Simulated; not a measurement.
# V_Cl (site 2) (0) in a 96-atom cell of AlCl3 (C2/m)

How does the lattice of AlCl3 (C2/m) respond to V_Cl (site 2) at charge 0, and which states lie at the filling edge? The model is a cell of 96 host atoms with 1 Cl taken out.

Method: plane-wave PAW DFT, PBEsol; relaxation and single points of a defect supercell.

**1. Set-up**

The cell holds 95 atoms: 24 Al and 71 Cl. Its edges and angles: a = 15.698 Å, b = 11.866 Å, c = 13.156 Å, α = 81.7°, β = 102.6°, γ = 79.1°. It derives from AlCl3 (space group C2/m). Nearest the centre at fractional (0.477, 0.702, 0.395): Al51 at 2.32 Å, Al57 at 2.32 Å, Cl93 at 3.14 Å, Cl14 at 3.30 Å, Cl16 at 3.30 Å, Cl39 at 3.30 Å, Cl41 at 3.30 Å, Cl75 at 3.41 Å.

Known beforehand: the electronic dielectric constant, (3.40, 3.40, 3.03), and the static one, (6.45, 6.46, 3.66), computed on the host (DFPT, PBEsol, on the LDA cell), and a cell off the functional's own equilibrium shifts the ionic part.

The cell's shortest repeat is 11.9 Å.

The run is spin-polarised, with the moment locked to 1 μB.

**2. Relaxing the atoms, PBEsol**

Each atom starts 0.08 Å or so off its site in a random direction. Forces are taken at the zone centre alone. The electron count is odd, so at least one spin is unpaired; this run locks the moment at 1 μB.

Input file q0_M1.relax_smeared/input.yaml:

```yaml
crystal:
  lattice:
    - [11.86732138, 10.27623685, 0.00710038]
    - [-5.93366069, 10.27623685, -0.00355019]
    - [-1.9059097, 0.0, 6.29588]
  atoms:
    - { symbol: Al, position: [0.05554425, 0.11108849, 0.0] }
    - { symbol: Al, position: [0.05554425, 0.61108849, 0.0] }
    - { symbol: Al, position: [0.38887758, 0.27775516, 0.0] }
    - { symbol: Al, position: [0.38887758, 0.77775516, 0.0] }
    - { symbol: Al, position: [0.72221091, 0.44442182, 0.0] }
    - { symbol: Al, position: [0.72221091, 0.94442182, 0.0] }
    - { symbol: Al, position: [0.27778909, 0.05557818, 0.0] }
    - { symbol: Al, position: [0.27778909, 0.55557818, 0.0] }
    - { symbol: Al, position: [0.61112242, 0.22224484, 0.0] }
    - { symbol: Al, position: [0.61112242, 0.72224484, 0.0] }
    - { symbol: Al, position: [0.94445575, 0.38891151, 0.0] }
    - { symbol: Al, position: [0.94445575, 0.88891151, 0.0] }
    - { symbol: Cl, position: [0.2639311, 0.2360689, 0.78891446] }
    - { symbol: Cl, position: [0.2639311, 0.7360689, 0.78891446] }
    - { symbol: Cl, position: [0.59726443, 0.40273557, 0.78891446] }
    - { symbol: Cl, position: [0.59726443, 0.90273557, 0.78891446] }
    - { symbol: Cl, position: [0.93059776, 0.06940224, 0.78891446] }
    - { symbol: Cl, position: [0.93059776, 0.56940224, 0.78891446] }
    - { symbol: Cl, position: [0.06940224, 0.43059776, 0.21108554] }
    - { symbol: Cl, position: [0.06940224, 0.93059776, 0.21108554] }
    - { symbol: Cl, position: [0.40273557, 0.09726443, 0.21108554] }
    - { symbol: Cl, position: [0.40273557, 0.59726443, 0.21108554] }
    - { symbol: Cl, position: [0.7360689, 0.2639311, 0.21108554] }
    - { symbol: Cl, position: [0.7360689, 0.7639311, 0.21108554] }
    - { symbol: Cl, position: [0.30897185, 0.37068266, 0.21090902] }
    - { symbol: Cl, position: [0.30897185, 0.87068266, 0.21090902] }
    - { symbol: Cl, position: [0.64230518, 0.03734933, 0.21090902] }
    - { symbol: Cl, position: [0.64230518, 0.53734933, 0.21090902] }
    - { symbol: Cl, position: [0.97563851, 0.204016, 0.21090902] }
    - { symbol: Cl, position: [0.97563851, 0.704016, 0.21090902] }
    - { symbol: Cl, position: [0.14413116, 0.03552335, 0.78909098] }
    - { symbol: Cl, position: [0.14413116, 0.53552335, 0.78909098] }
    - { symbol: Cl, position: [0.47746449, 0.20219002, 0.78909098] }
    - { symbol: Cl, position: [0.47746449, 0.70219002, 0.78909098] }
    - { symbol: Cl, position: [0.81079783, 0.36885668, 0.78909098] }
    - { symbol: Cl, position: [0.81079783, 0.86885668, 0.78909098] }
    - { symbol: Cl, position: [0.02436149, 0.295984, 0.78909098] }
    - { symbol: Cl, position: [0.02436149, 0.795984, 0.78909098] }
    - { symbol: Cl, position: [0.35769482, 0.46265067, 0.78909098] }
    - { symbol: Cl, position: [0.35769482, 0.96265067, 0.78909098] }
    - { symbol: Cl, position: [0.69102815, 0.12931734, 0.78909098] }
    - { symbol: Cl, position: [0.69102815, 0.62931734, 0.78909098] }
    - { symbol: Cl, position: [0.18920217, 0.13114332, 0.21090902] }
    - { symbol: Cl, position: [0.18920217, 0.63114332, 0.21090902] }
    - { symbol: Cl, position: [0.52253551, 0.29780998, 0.21090902] }
    - { symbol: Cl, position: [0.52253551, 0.79780998, 0.21090902] }
    - { symbol: Cl, position: [0.85586884, 0.46447665, 0.21090902] }
    - { symbol: Cl, position: [0.85586884, 0.96447665, 0.21090902] }
  supercell: [1, 1, 2]
  defects: [{ vacancy: 33 }]
basis:
  ecutwfc: 420
  xc_grid: 2
hamiltonian:
  xc: pbesol
kpoints:
  mp_grid: { grid: [1, 1, 1] }
magnetization:
  spin_polarized: true
  initial_magnetization: 1
  spin_locking: { lock_magnetization: hard }
scf:
  occupations: { method: fermi_dirac, width: 0.01 }
  max_iter: 60
output:
  forces: true
  charged_corrections: { epsilon: [3.4, 3.4, 3.03], static_epsilon: [6.45, 6.46, 3.66] }
relax:
  f_tol: 0.01
  max_steps: 80
  random_displacement: { amplitude: 0.08, seed: 7 }
checkpoint:
  write: "../q0_M1.relax_smeared.run"
  compress: false
  write_wavefunctions: true
  write_every: 100000
```

On the command line:

```
dft run input.yaml --threads 4 --pin off --max-ram 7536MiB --backend cpu --events-out ev --progress --plain --runs-dir out
```

Numbers of over 12 decimals in the logs are rounded to 6 here.

Output:

```text
[... repeated set-up lines and file paths are left out, and long positions are rounded to six places ...]
Engine: dft, x86_64-unknown-linux-gnu
Pseudopotentials: kind: paw
Pseudopotential: Al, paw, valence charge 3, recommended cutoff 420 eV (normal), Al.paw
Pseudopotential: Cl, paw, valence charge 7, recommended cutoff 420 eV (normal), Cl.paw
Functional definition: PBEsol
  exchange = pbesol_x
  correlation = pbesol_c
Crystal: 95 atoms, lattice volume = 2303.791 Å³
Basis set: ecut = 420 eV, 45039 PW (Γ), exchange–correlation on 216×160×180 points (8 copies of the dense FFT grid, shifted against one another)
Bands: 380, of which v1, the nominal top of the filled ones, is band 285 counted from 1 (284 counted from 0)
Symmetry: 1 space group operations
k-points: 1
Non-local potential: Al, projectors of the file, l = 0: 2, l = 1: 2, l = 2: 1
Non-local potential: Cl, projectors of the file, l = 0: 2, l = 1: 2, l = 2: 2
PAW form: soft (Blöchl's): semilocal exchange-correlation on the pseudo side does not see the compensation charge
PAW frozen core: Al, regenerated for the run's functional, and the local potential with it (the file was generated under x = pbe(κ = 0.804, μ = 0.219515), c = pbe(β = 0.066725))
PAW frozen core: Cl, regenerated for the run's functional, and the local potential with it (the file was generated under x = pbe(κ = 0.804, μ = 0.219515), c = pbe(β = 0.066725))
PAW one-centre angular grid: Al, 110 points (default); XC on 64 Gauss nodes
PAW one-centre angular grid: Cl, 110 points (default); XC on 64 Gauss nodes
Starting moments: Σ|m| = 1 μB on 95 of 95 sites
Initial wavefunctions: pseudopotential atomic-orbital guess
Functional: x = pbesol(κ = 0.804, μ = 0.123457), c = pbesol(β = 0.046)
SCF iter   1: F=—  HF=-88056.239240 eV  |F-HF|=—  |Δ(HF+E_count)|=         —  Δρ=1.48e-2 (↑1.47e-2 ↓1.48e-2)  dr2=2.86e1  dr2_m=6.85e-2  M=1.000 μB ∫|m|=1.021 μB  β_m=0.30  ethr=3.10e-3  ⟨swp⟩=7.0  Hψ=3488  notcnv=0  defer=132
preconditioner: auto → Resta (q_TF=auto, 2.161 Å⁻¹)  ε∞=3.1  [insulator: Δε(μ)=1.430 eV  Ē_g=12.590 eV  σ=0.010 eV  W_gap=1.00  n_scr=394 (ndim 8)  ℏωp=18.5 eV  f_vac=0.076  D(μ)=0.00/eV (n_scr^D=0)  ε∞_Penn≈3.1]
spin=Collinear: Resta preconditioning applied to the charge; magnetization (m = ρ↑ − ρ↓) channel mixes plain (no charge-response kernel on spin).
SCF iter   2: F=—  HF=-88051.208763 eV  |F-HF|=—  |Δ(HF+E_count)|=    5.03e0  Δρ=9.95e-3 (↑9.86e-3 ↓9.95e-3)  dr2=1.15e1  dr2_m=3.66e-2  M=1.000 μB ∫|m|=1.022 μB  β_m=0.56  ethr=3.10e-3  ⟨swp⟩=2.0  Hψ=877  notcnv=0  defer=140
SCF iter   3: F=—  HF=-88048.073004 eV  |F-HF|=—  |Δ(HF+E_count)|=    3.14e0  Δρ=2.08e-3 (↑2.08e-3 ↓2.07e-3)  dr2=3.22e-1  dr2_m=1.47e-3  M=1.000 μB ∫|m|=1.092 μB  β_m=0.78  ethr=2.02e-3  ⟨swp⟩=2.5  Hψ=1019  notcnv=0  defer=182
SCF iter   4: F=—  HF=-88048.098604 eV  |F-HF|=—  |Δ(HF+E_count)|=   2.56e-2  Δρ=5.90e-4 (↑5.90e-4 ↓5.70e-4)  dr2=5.38e-2  dr2_m=3.68e-5  M=1.000 μB ∫|m|=1.057 μB  β_m=0.69  ethr=5.65e-5  ⟨swp⟩=6.0  Hψ=1243  notcnv=0  defer=181
SCF iter   5: F=—  HF=-88048.089089 eV  |F-HF|=—  |Δ(HF+E_count)|=   9.52e-3  Δρ=1.81e-4 (↑1.81e-4 ↓1.71e-4)  dr2=4.07e-3  dr2_m=1.34e-5  M=1.000 μB ∫|m|=1.044 μB  β_m=0.85  ethr=9.46e-6  ⟨swp⟩=4.0  Hψ=1166  notcnv=0  defer=180
SCF iter   6: F=—  HF=-88048.093358 eV  |F-HF|=—  |Δ(HF+E_count)|=   4.27e-3  Δρ=4.83e-5 (↑4.65e-5 ↓4.83e-5)  dr2=3.07e-4  dr2_m=7.02e-7  M=1.000 μB ∫|m|=1.036 μB  β_m=0.92  ethr=7.15e-7  ⟨swp⟩=2.5  Hψ=1019  notcnv=0  defer=180
SCF iter   7: F=—  HF=-88048.093228 eV  |F-HF|=—  |Δ(HF+E_count)|=   1.30e-4  Δρ=1.49e-5 (↑1.49e-5 ↓1.42e-5)  dr2=4.18e-5  dr2_m=5.54e-8  M=1.000 μB ∫|m|=1.036 μB  β_m=0.86  ethr=5.39e-8  ⟨swp⟩=2.5  Hψ=1185  notcnv=0  defer=180
SCF iter   8: F=—  HF=-88048.093246 eV  |F-HF|=—  |Δ(HF+E_count)|=   1.76e-5  Δρ=4.20e-6 (↑4.20e-6 ↓3.89e-6)  dr2=2.52e-6  dr2_m=1.77e-8  M=1.000 μB ∫|m|=1.036 μB  β_m=0.91  ethr=7.35e-9  ⟨swp⟩=2.0  Hψ=1011  notcnv=0  defer=180
SCF iter   9: F=-88048.093249 eV  HF=-88048.093249 eV  |F-HF|=1.62e-7  |Δ(HF+E_count)|=   3.40e-6  Δρ=1.25e-6 (↑1.24e-6 ↓1.25e-6)  dr2=2.65e-7  dr2_m=1.02e-9  M=1.000 μB ∫|m|=1.036 μB  ethr=4.39e-10  ⟨swp⟩=3.5  Hψ=1846  notcnv=0
SCF 1 converged in 9 iterations: F = -88048.093249 eV  dr2 = 2.65e-7
  greatest PAW one-centre occupation: 0.911 electrons in one spin orbital (limit 2), on the Cl atom at site 92 (counted from 0), in its partial waves of l = 0
relax step   1: F+E_penalty+E_count = -88048.09324946 eV  Δ(F+E_penalty+E_count) = +0.000e0 eV  max|allowed force component| = 1.231e0 eV/Å  Δτ_max = 0.0000 Å  (9 SCF iters, dr2 threshold 2.50e-6 eV, accepted)
[... the SCF cycles and remarks between the steps are left out from here to the last step ...]
relax step   2: F+E_penalty+E_count = -88049.43650180 eV  Δ(F+E_penalty+E_count) = -1.343e0 eV  max|allowed force component| = 9.212e-1 eV/Å  Δτ_max = 0.1942 Å  (6 SCF iters, dr2 threshold 9.47e-5 eV, accepted)
relax step   3: F+E_penalty+E_count = -88050.35144981 eV  Δ(F+E_penalty+E_count) = -9.149e-1 eV  max|allowed force component| = 2.308e-1 eV/Å  Δτ_max = 0.2000 Å  (6 SCF iters, dr2 threshold 5.30e-5 eV, accepted)
relax step   4: F+E_penalty+E_count = -88050.37758124 eV  Δ(F+E_penalty+E_count) = -2.613e-2 eV  max|allowed force component| = 1.777e-1 eV/Å  Δτ_max = 0.0802 Å  (6 SCF iters, dr2 threshold 3.35e-6 eV, accepted)
relax step   5: F+E_penalty+E_count = -88050.38337652 eV  Δ(F+E_penalty+E_count) = -5.795e-3 eV  max|allowed force component| = 7.795e-2 eV/Å  Δτ_max = 0.0533 Å  (5 SCF iters, dr2 threshold 1.98e-6 eV, accepted)
relax step   6: F+E_penalty+E_count = -88050.38421421 eV  Δ(F+E_penalty+E_count) = -8.377e-4 eV  max|allowed force component| = 1.031e-2 eV/Å  Δτ_max = 0.0145 Å  (5 SCF iters, dr2 threshold 1.17e-6 eV, accepted)
SCF iter   1: F=—  HF=-88050.385044 eV  |F-HF|=—  |Δ(HF+E_count)|=         —  Δρ=6.55e-5 (↑6.50e-5 ↓6.55e-5)  dr2=2.54e-4  dr2_m=1.29e-6  M=1.000 μB ∫|m|=1.038 μB  β_m=0.30  ethr=4.72e-7  ⟨swp⟩=5.0  Hψ=1818  notcnv=0  defer=178
SCF iter   2: F=—  HF=-88050.385018 eV  |F-HF|=—  |Δ(HF+E_count)|=   2.61e-5  Δρ=4.59e-5 (↑4.56e-5 ↓4.59e-5)  dr2=1.10e-4  dr2_m=6.95e-7  M=1.000 μB ∫|m|=1.038 μB  β_m=0.60  ethr=4.46e-8  ⟨swp⟩=1.0  Hψ=874  notcnv=0  defer=178
SCF iter   3: F=—  HF=-88050.384995 eV  |F-HF|=—  |Δ(HF+E_count)|=   2.30e-5  Δρ=7.24e-6 (↑7.23e-6 ↓7.24e-6)  dr2=2.99e-6  dr2_m=3.04e-8  M=1.000 μB ∫|m|=1.038 μB  β_m=0.69  ethr=1.93e-8  ⟨swp⟩=2.5  Hψ=1166  notcnv=0  defer=178
SCF iter   4: F=—  HF=-88050.384300 eV  |F-HF|=—  |Δ(HF+E_count)|=   6.95e-4  Δρ=1.33e-6 (↑1.33e-6 ↓1.30e-6)  dr2=1.32e-7  dr2_m=1.09e-9  M=1.000 μB ∫|m|=1.038 μB  β_m=0.82  ethr=5.25e-10  ⟨swp⟩=2.5  Hψ=868  notcnv=0  defer=178
SCF iter   5: F=-88050.384300 eV  HF=-88050.384300 eV  |F-HF|=6.97e-9  |Δ(HF+E_count)|=   6.76e-8  Δρ=2.83e-7 (↑2.80e-7 ↓2.83e-7)  dr2=1.40e-8  dr2_m=5.65e-11  M=1.000 μB ∫|m|=1.038 μB  ethr=1.76e-11  ⟨swp⟩=3.5  Hψ=1895  notcnv=0
SCF 7 converged in 5 iterations: F = -88050.384300 eV  dr2 = 1.40e-8
relax step   7: F+E_penalty+E_count = -88050.38429992 eV  Δ(F+E_penalty+E_count) = -8.571e-5 eV  max|allowed force component| = 2.299e-3 eV/Å  Δτ_max = 0.0032 Å  (5 SCF iters, accepted)
NSCF: frozen V_eff on 1 k-points
the band table was solved once a step of the walk had ended and its energy, with any forces and stress, was formed, with the checks that follow a solve (3550 applications of the Hamiltonian). They found nothing against the state; [...]
SCF converged after 5 iterations
Magnetization: 1.0000 μB (285.0000 up, 284.0000 down)
Absolute magnetization: 1.0396 μB (∫|ρ↑−ρ↓|, with the PAW one-centre terms)
Spin contamination: 0.0021 ħ² per cell (⟨S²⟩ above its minimum at these occupations)
Per-site moments (μB) at R_I (Å): [(1.132068608837134e-5, 0.957953), (5.847736649912894e-6, 0.957861), (1.6856274921640543e-5, 0.957860), [... 92 left out ...]
Free energy (F): -88050.384300 eV
Harris-Foulkes:  -88050.384300 eV  (|F-HF|=6.97e-9)
Internal energy: -88050.384300 eV  (E = F + TS)
E sigma→0 (E₀):  -88050.384300 eV
Fermi energy:    4.606749 (↑ 5.062979, ↓ 3.179235) eV
--- Per-component energies (eV) ---
  E_band       = -2076.182997
  E_kinetic    = 12042.493309
  E_local      = -21570.887066  (includes V_loc(G=0)·N_el)
  E_nonlocal   = 2271.177334
  E_hartree    = 7199.740774
  E_xc         = -8481.801699
  E_vxc        = -9335.508291  (∫ρ·V_xc dr)
  E_paw        = -56469.930801  (= ΣΔE_a)
  E_vpaw       = 117.053731  (= ΣTr[D̂ρ^β])
  E_aug_tail   = 0.006624  (compensation charges beyond the density's cutoff)
  E_ewald      = -23047.210792
  E_core_change = 6.028016  (= ΣΔE_core)
  E_smearing   = -0.000000  (= −TS)
  E_closure    = 0.000000  (closes the sum)
  Σ components = -88050.384300   (vs F -88050.384300, Δ=0.00e0)
--- Forces (eV/Å), atoms counted from 1 ---
  atom   1  Al    -0.00017161    -0.00002949    -0.00012395
  atom   2  Al    -0.00006490    -0.00008411    -0.00005169
  [... 11 atoms left out ...]
  atom  14  Cl     0.00180747     0.00229865    -0.00021852
  [... 1 atom left out ...]
  atom  16  Cl    -0.00058040    -0.00024744    -0.00106114
  [... 21 atoms left out ...]
  atom  38  Cl     0.00055746    -0.00069590    -0.00000916
  atom  39  Cl     0.00090717    -0.00011107    -0.00086548
  [... 1 atom left out ...]
  atom  41  Cl    -0.00222185    -0.00054805    -0.00000812
  [... 9 atoms left out ...]
  atom  51  Al    -0.00051641    -0.00020924     0.00143894
  [... 5 atoms left out ...]
  atom  57  Al    -0.00010046     0.00008231     0.00151022
  [... 11 atoms left out ...]
  atom  69  Cl     0.00031467     0.00031670    -0.00126359
  [... 5 atoms left out ...]
  atom  75  Cl    -0.00033331    -0.00003504    -0.00107163
  [... 17 atoms left out ...]
  atom  93  Cl    -0.00026266     0.00021883    -0.00111293
  [... 2 atoms left out ...]
  max |Σ_I F_I| component: 5.01e-5 eV/Å
--- Band table (eV) ---
  k-point 0 ↑: bands = ["-13.4973", "-13.4415", "-13.2387", "-13.2372", [... 372 left out ...] "10.1890", "10.2161", "10.2354", "10.2681"]
  k-point 0 ↓: bands = ["-13.4964", "-13.4376", "-13.2372", "-13.2364", [... 372 left out ...] "10.2063", "10.2244", "10.2473", "10.2755"]
--- Relaxed structure (7 steps of the walk, 7 accepted, 0 SCFs on fresh bases) ---
  F+E_penalty+E_count = -88050.38429992 eV   max|allowed force component| = 2.299e-3 eV/Å
  atoms:
    - { symbol: Al, position: [0.055673, 0.110248, -0.000410] }
    - { symbol: Al, position: [0.055684, 0.610246, -0.000429] }
    [... 11 atoms left out ...]
    - { symbol: Cl, position: [0.280708, 0.730878, 0.392840] }
    [... 1 atom left out ...]
    - { symbol: Cl, position: [0.591727, 0.902852, 0.400410] }
    [... 21 atoms left out ...]
    - { symbol: Cl, position: [0.362034, 0.458092, 0.395423] }
    - { symbol: Cl, position: [0.365576, 0.959564, 0.400449] }
    [... 1 atom left out ...]
    - { symbol: Cl, position: [0.673943, 0.632840, 0.392620] }
    [... 9 atoms left out ...]
    - { symbol: Al, position: [0.399562, 0.775868, 0.510692] }
    [... 5 atoms left out ...]
    - { symbol: Al, position: [0.604760, 0.724104, 0.510431] }
    [... 11 atoms left out ...]
    - { symbol: Cl, position: [0.408636, 0.592456, 0.608879] }
    [... 5 atoms left out ...]
    - { symbol: Cl, position: [0.638532, 0.534513, 0.608445] }
    [... 17 atoms left out ...]
    - { symbol: Cl, position: [0.527078, 0.799346, 0.627265] }
    [... 2 atoms left out ...]
```

The job ended after 2.2 min (4 threads of Intel Xeon Platinum 8488C (Sapphire Rapids), shared host; peak memory 4.6 GiB; 8.7 min of CPU time).

The steps of the relaxation:

| step | energy less that of the first step (eV) | largest force component (eV/Å) |
| --- | --- | --- |
| 1 | 0.0000 | 1.2309 |
| 2 | -1.3433 | 0.9212 |
| 3 | -2.2582 | 0.2308 |
| 4 | -2.2843 | 0.1777 |
| 5 | -2.2901 | 0.0780 |
| 6 | -2.2910 | 0.0103 |
| 7 | -2.2911 | 0.0023 |

The atoms that moved most (Å, from the sites as typed, ahead of the random displacement, the mean shift of all atoms taken out):

```
atom      dx      dy      dz  length
Cl93  -0.045   0.067   0.275   0.287
Cl14   0.230   0.123  -0.020   0.262
Cl41  -0.223  -0.135  -0.024   0.261
Al57  -0.132  -0.042   0.132   0.192
Al51   0.091   0.095   0.135   0.188
Cl16  -0.095  -0.052   0.075   0.132
Cl39   0.083   0.053   0.075   0.124
Cl94  -0.058   0.037  -0.085   0.109
```

The largest force component ends at 0.0023 eV/Å, within the tolerance of 0.01 eV/Å. The energy fell by 2.29 eV, counted from the randomly displaced start.

Neighbours of the ideal centre at the end:

```
atom  distance (Å)
Al57         2.316
Al51         2.323
Cl14         3.038
Cl41         3.045
Cl16         3.240
Cl39         3.244
Cl69         3.408
Cl93         3.410
Cl75         3.412
```

[end of part 1 of 2]

[Logs are printed without paths, hosts, clocks, repeated set-up lines and the standing remarks that a program may print on its own settings, such as how far it seeks lower states.]

[Hosts, paths, dates, database ids (printed as entryN), source tags and the programs' standing remarks are cut or masked in the printed files.]

[A defect's name tells the site on which it was built; relaxed atoms can leave that site.]

[For some hosts the program warned that the k-mesh of the response run may be too coarse for force constants and the static dielectric constant; such warnings are not shown here.]
